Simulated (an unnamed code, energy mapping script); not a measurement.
# MnAs: J from the energies of magnetic orders

Wanted: the magnetic order of MnAs, its couplings and an estimate of its ordering temperature, by r²SCAN.

Method: r²SCAN; plane waves, collinear spin, no spin–orbit coupling, in the unnamed code.

Report form: the programs' logs are mostly left out.

The database entry behind the starting cell differs from later determinations by our own check (0.1 to 0.3 % short, probably kX units), so it need not match the best structure at ambient conditions.

In doubt: warnings of the run leave room for a lower electronic state (steps 3, 5, 6, 7, 9), so energies may not be the lowest and differences between runs may mislead.

## Step 1: Starting point

It takes space group P6_3/mmc (No. 194, hexagonal). The conventional cell has a = 3.710 Å, b = 3.710 Å, c = 5.691 Å, α = 90.00°, β = 90.00°, γ = 120.00°. Mn has 6 As at 2.57 Å and 2 Mn at 2.85 Å nearest. As has 6 Mn at 2.57 Å nearest. Farther neighbours are not listed.

The meta-GGA has less self-interaction than a GGA and tends to give larger moments than a GGA does.

## Step 2: Parallel start in cell A (4 atoms)

The parallel order is the zero of energy for this cell and mesh.

File input.yaml:

```yaml
crystal:
  lattice:
    - [3.71, 0.0, 0.0]
    - [-1.855, 3.212954248, 0.0]
    - [0.0, 0.0, 5.691]
  atoms:
    - { symbol: Mn, position: [0.0, 0.0, 0.0], spin: 3.5 }
    - { symbol: Mn, position: [0.0, 0.0, 0.5], spin: 3.5 }
    - { symbol: As, position: [0.333333333, 0.666666667, 0.25] }
    - { symbol: As, position: [0.666666667, 0.333333333, 0.75] }
magnetization:
  spin_polarized: true
kpoints:
  mp_grid: { grid: [12, 12, 7] }
hamiltonian:
  xc: r2scan
scf:
  occupations: { method: fermi_dirac, width: 0.1 }
output:
  eigenvalues: true
```

On the command line:

```
$ dft run input.yaml --threads 4 --pin off --max-ram 8192MiB --backend cpu --events-out ev --progress --plain --runs-dir out
```

The job ended after 27 s (4 threads of Arm Neoverse V1, shared host; peak memory 0.82 GiB; 1.7 min of CPU time).

Spin moment in the sphere by atom:

```tsv
atom	spin moment in the sphere (μB)
Mn1	3.67
Mn2	3.67
As3	-0.16
As4	-0.16
```

The run ends ferromagnetic.

## Step 3: Compensated +− start in cell A (4 atoms)

This order reverses 2 of the 2 neighbours at 2.85 Å, 0 of the 6 neighbours at 3.71 Å and 12 of the 12 neighbours at 4.68 Å, counted for an average magnetic atom.

Changes to input.yaml since step 2:

```diff
@@ -7,3 +7,3 @@
     - { symbol: Mn, position: [0.0, 0.0, 0.0], spin: 3.5 }
-    - { symbol: Mn, position: [0.0, 0.0, 0.5], spin: 3.5 }
+    - { symbol: Mn, position: [0.0, 0.0, 0.5], spin: -3.5 }
     - { symbol: As, position: [0.333333333, 0.666666667, 0.25] }
```

It took 33 s on 4 threads; peak memory 0.97 GiB; 2.1 min of CPU time.

Spin moment in the sphere by atom:

```tsv
atom	spin moment in the sphere (μB)
Mn1	3.51
Mn2	-3.51
As3	0.00
As4	0.00
```

The run ends antiferromagnetic, 144.36 meV a magnetic atom above the parallel order of its cell (energies taken at zero occupation width, not the printed F).

## Step 4: Order 3: parallel, cell B of 8 atoms

A new cell needs its own zero of energy.

File input.yaml:

```yaml
crystal:
  lattice:
    - [-3.71, 0.0, 0.0]
    - [0.0, 0.0, -5.691]
    - [0.0, -6.425908496, 0.0]
  atoms:
    - { symbol: Mn, position: [0.5, 0.0, 0.5], spin: 3.5 }
    - { symbol: Mn, position: [0.0, 0.0, 0.0], spin: 3.5 }
    - { symbol: Mn, position: [0.5, 0.5, 0.5], spin: 3.5 }
    - { symbol: Mn, position: [0.0, 0.5, 0.0], spin: 3.5 }
    - { symbol: As, position: [0.500000001, 0.75, 0.166666666] }
    - { symbol: As, position: [0.0, 0.75, 0.666666666] }
    - { symbol: As, position: [0.0, 0.25, 0.333333334] }
    - { symbol: As, position: [0.499999999, 0.25, 0.833333334] }
magnetization:
  spin_polarized: true
kpoints:
  mp_grid: { grid: [10, 7, 6] }
hamiltonian:
  xc: r2scan
scf:
  occupations: { method: fermi_dirac, width: 0.1 }
output:
  eigenvalues: true
```

The job ended after 2.6 min (4 threads; peak memory 2.2 GiB; 10 min of CPU time).

The run ends ferromagnetic. For each magnetic atom its energy differs from the parallel run of the first cell by -1.20 meV, an error that one common reference would have brought in.

## Step 5: Compensated +−−+ start in cell B (8 atoms)

This order reverses 2 of the 2 neighbours at 2.85 Å, 4 of the 6 neighbours at 3.71 Å and 4 of the 12 neighbours at 4.68 Å, counted for an average magnetic atom.

Changes to input.yaml since step 4:

```diff
@@ -7,4 +7,4 @@
     - { symbol: Mn, position: [0.5, 0.0, 0.5], spin: 3.5 }
-    - { symbol: Mn, position: [0.0, 0.0, 0.0], spin: 3.5 }
-    - { symbol: Mn, position: [0.5, 0.5, 0.5], spin: 3.5 }
+    - { symbol: Mn, position: [0.0, 0.0, 0.0], spin: -3.5 }
+    - { symbol: Mn, position: [0.5, 0.5, 0.5], spin: -3.5 }
     - { symbol: Mn, position: [0.0, 0.5, 0.0], spin: 3.5 }
```

The job ended after 85 s (4 threads; peak memory 2 GiB; 5.5 min of CPU time).

The run ends antiferromagnetic, 78.20 meV a magnetic atom above the parallel order of its cell (energies taken at zero occupation width, not the printed F).

## Step 6: Run 5 (compensated +−+−; cell B, 8 atoms)

This order reverses 0 of the 2 neighbours at 2.85 Å, 4 of the 6 neighbours at 3.71 Å and 8 of the 12 neighbours at 4.68 Å, counted for an average magnetic atom.

Changes to input.yaml since step 5:

```diff
@@ -8,4 +8,4 @@
     - { symbol: Mn, position: [0.0, 0.0, 0.0], spin: -3.5 }
-    - { symbol: Mn, position: [0.5, 0.5, 0.5], spin: -3.5 }
-    - { symbol: Mn, position: [0.0, 0.5, 0.0], spin: 3.5 }
+    - { symbol: Mn, position: [0.5, 0.5, 0.5], spin: 3.5 }
+    - { symbol: Mn, position: [0.0, 0.5, 0.0], spin: -3.5 }
     - { symbol: As, position: [0.500000001, 0.75, 0.166666666] }
```

Elapsed: 88 s, on 4 threads; peak memory 2.1 GiB; 5.7 min of CPU time.

The run ends antiferromagnetic, 127.85 meV a magnetic atom above the parallel order of its cell (energies taken at zero occupation width, not the printed F).

## Step 7: Run 6 (uncompensated +++−; cell B, 8 atoms)

This order reverses 1 of the 2 neighbours at 2.85 Å, 2 of the 6 neighbours at 3.71 Å and 6 of the 12 neighbours at 4.68 Å, counted for an average magnetic atom.

Changes to input.yaml since step 6:

```diff
@@ -7,3 +7,3 @@
     - { symbol: Mn, position: [0.5, 0.0, 0.5], spin: 3.5 }
-    - { symbol: Mn, position: [0.0, 0.0, 0.0], spin: -3.5 }
+    - { symbol: Mn, position: [0.0, 0.0, 0.0], spin: 3.5 }
     - { symbol: Mn, position: [0.5, 0.5, 0.5], spin: 3.5 }
```

Run time: 3.7 min. Hardware: 4 threads; peak memory 2.7 GiB.

The run ends ferrimagnetic, 85.87 meV a magnetic atom above the parallel order of its cell (energies taken at zero occupation width, not the printed F).

## Step 8: Parallel start in cell C (8 atoms)

The parallel order again, as the reference for this cell.

This run holds the same structure in another cell (b 5.691 → 3.710 Å, c 6.426 → 11.382 Å, γ 90.0 → 120.0°).

File input.yaml:

```yaml
crystal:
  lattice:
    - [3.71, 0.0, 0.0]
    - [-1.855, 3.212954248, 0.0]
    - [0.0, 0.0, 11.382]
  atoms:
    - { symbol: Mn, position: [0.0, 0.0, 0.0], spin: 3.5 }
    - { symbol: Mn, position: [0.0, 0.0, 0.5], spin: 3.5 }
    - { symbol: Mn, position: [0.0, 0.0, 0.25], spin: 3.5 }
    - { symbol: Mn, position: [0.0, 0.0, 0.75], spin: 3.5 }
    - { symbol: As, position: [0.333333333, 0.666666667, 0.125] }
    - { symbol: As, position: [0.333333333, 0.666666667, 0.625] }
    - { symbol: As, position: [0.666666667, 0.333333333, 0.375] }
    - { symbol: As, position: [0.666666667, 0.333333333, 0.875] }
magnetization:
  spin_polarized: true
kpoints:
  mp_grid: { grid: [12, 12, 4] }
hamiltonian:
  xc: r2scan
scf:
  occupations: { method: fermi_dirac, width: 0.1 }
output:
  eigenvalues: true
```

It took 71 s on 4 threads; peak memory 1.7 GiB; 4.6 min of CPU time.

The run ends ferromagnetic. For each magnetic atom its energy differs from the parallel run of the first cell by -0.28 meV, an error that one common reference would have brought in.

## Step 9: Run 8 (compensated +−+−; cell C, 8 atoms)

This order reverses 1 of the 2 neighbours at 2.85 Å, 0 of the 6 neighbours at 3.71 Å and 6 of the 12 neighbours at 4.68 Å, counted for an average magnetic atom.

input.yaml, the sections that differ from step 8:

```yaml
crystal:
  lattice:
    - [3.71, 0.0, 0.0]
    - [-1.855, 3.212954248, 0.0]
    - [0.0, 0.0, 11.382]
  atoms:
    - { symbol: Mn, position: [0.0, 0.0, 0.0], spin: 3.5 }
    - { symbol: Mn, position: [0.0, 0.0, 0.5], spin: -3.5 }
    - { symbol: Mn, position: [0.0, 0.0, 0.25], spin: 3.5 }
    - { symbol: Mn, position: [0.0, 0.0, 0.75], spin: -3.5 }
    - { symbol: As, position: [0.333333333, 0.666666667, 0.125] }
    - { symbol: As, position: [0.333333333, 0.666666667, 0.625] }
    - { symbol: As, position: [0.666666667, 0.333333333, 0.375] }
    - { symbol: As, position: [0.666666667, 0.333333333, 0.875] }
# magnetization, kpoints, hamiltonian, scf, output: as in step 8
```

Elapsed: 77 s, on 4 threads; peak memory 1.5 GiB.

The run ends antiferromagnetic, 58.04 meV a magnetic atom above the parallel order of its cell (energies taken at zero occupation width, not the printed F).

## Step 10: Mapping onto a Heisenberg model

Each energy difference is a sum of couplings weighted by the pairs that the order reverses. A few near shells are fitted to the differences by least squares. Energies are those extrapolated to zero occupation width, not the free energies F.

The orders that converged (zero: parallel moments in the same cell):

```tsv
order	atoms	energy (meV a magnetic atom)	moments (μB)	moments kept as typed	opposed neighbours at 2.85, 3.71, 4.68 Å
parallel in cell A	4	0.00	3.67	yes	0, 0, 0
compensated +− in cell A	4	144.36	3.51	yes	2, 0, 12
parallel in cell B	8	0.00	3.66	yes	0, 0, 0
compensated +−−+ in cell B	8	78.20	3.61	yes	2, 4, 4
compensated +−+− in cell B	8	127.85	3.52	yes	0, 4, 8
uncompensated +++− in cell B	8	85.87	3.51 to 3.63	yes	1, 2, 6
parallel in cell C	8	0.00	3.66	yes	0, 0, 0
compensated +−+− in cell C	8	58.04	3.57	yes	1, 0, 6
```

Fitted to E = −Σ J e·e over ordered pairs of unit vectors (J > 0 favours parallel moments):

```tsv
pair	distance (Å)	neighbours	J (meV)
Mn–Mn	2.85	2	-0.311
Mn–Mn	3.71	6	3.83
Mn–Mn	4.68	12	6.05
Mn–Mn	5.69	2	-3.49
```

These orders cannot tell some unfitted shells from fitted ones: the value at 3.71 Å holds J(3.71) + J(6.43) + 2 J(6.79), the value at 4.68 Å holds J(4.68) + J(7.03) and the value at 5.69 Å holds J(5.69) + 6 J(6.79); other unfitted shells add to the values wholly or in part. No temperature is drawn.

## Step 11: Comparison

The first set of orders, under PBE, took 24 min of CPU time summed over its finished orders (seed run apart), these 49 min.

```tsv
quantity	this set	first set
J at 2.85 Å, meV	-0.311	8.81
J at 3.71 Å, meV	3.83	5.72
J at 4.68 Å, meV	6.05	1.37
J at 5.69 Å, meV	-3.49	-5.28
```

The coupling that led in the first set goes from 8.81 to -0.311 meV.

## Step 12: What came out

* lowest order tried: parallel
* largest fitted value (a combination of shells), Mn–Mn at 4.68 Å: 6.05 meV

**Reading.** Of the orders tried, MnAs prefers parallel moments under r²SCAN. The coupling at 4.68 Å is 4.4 times that of the first set, at 2.1 times the CPU time. The largest fitted value is 6.1 meV, at 4.68 Å. It is a combination of shells that these orders cannot split, so neither its size nor its sign can be laid on that pair alone. The orders also reverse pairs at 6.43 Å, which are not fitted, so the fitted values hold their part too. The 5 differences hold only 4 independent equations for a pair model, so the fit of 4 couplings has none to spare and its small miss tests the pair form alone. In the fitted orders moments change by up to 4.3 % against the parallel run of the same cell, so their size stays put. Every order is gapless on its mesh at this level. In a metal exchange reaches farther, and a short model of fixed moments is less apt. With a near shell that the orders cannot separate, no temperature is given.

1 further run of the session is left out of this account and of its counts and ranges: runs hit by known faults of a program or its files, repeats, responses too ill-conditioned to give a U, cells squeezed past sense, harmless faults, or fits whose shells could not be counted again from the structure.

[Logs and program files are shortened in this print: banners, set-up blocks, solver, clock and traceback lines can be left out without a mark of their own.]

[Logs are printed without paths, hosts, clocks, repeated set-up lines and the standing remarks that a program may print on its own settings, such as how far it seeks lower states.]

[Hosts, paths, dates, database ids (printed as entryN), source tags and the programs' standing remarks are cut or masked in the printed files.]

[Where a cell is said to come from a database of computed structures, the database is the Materials Project.]
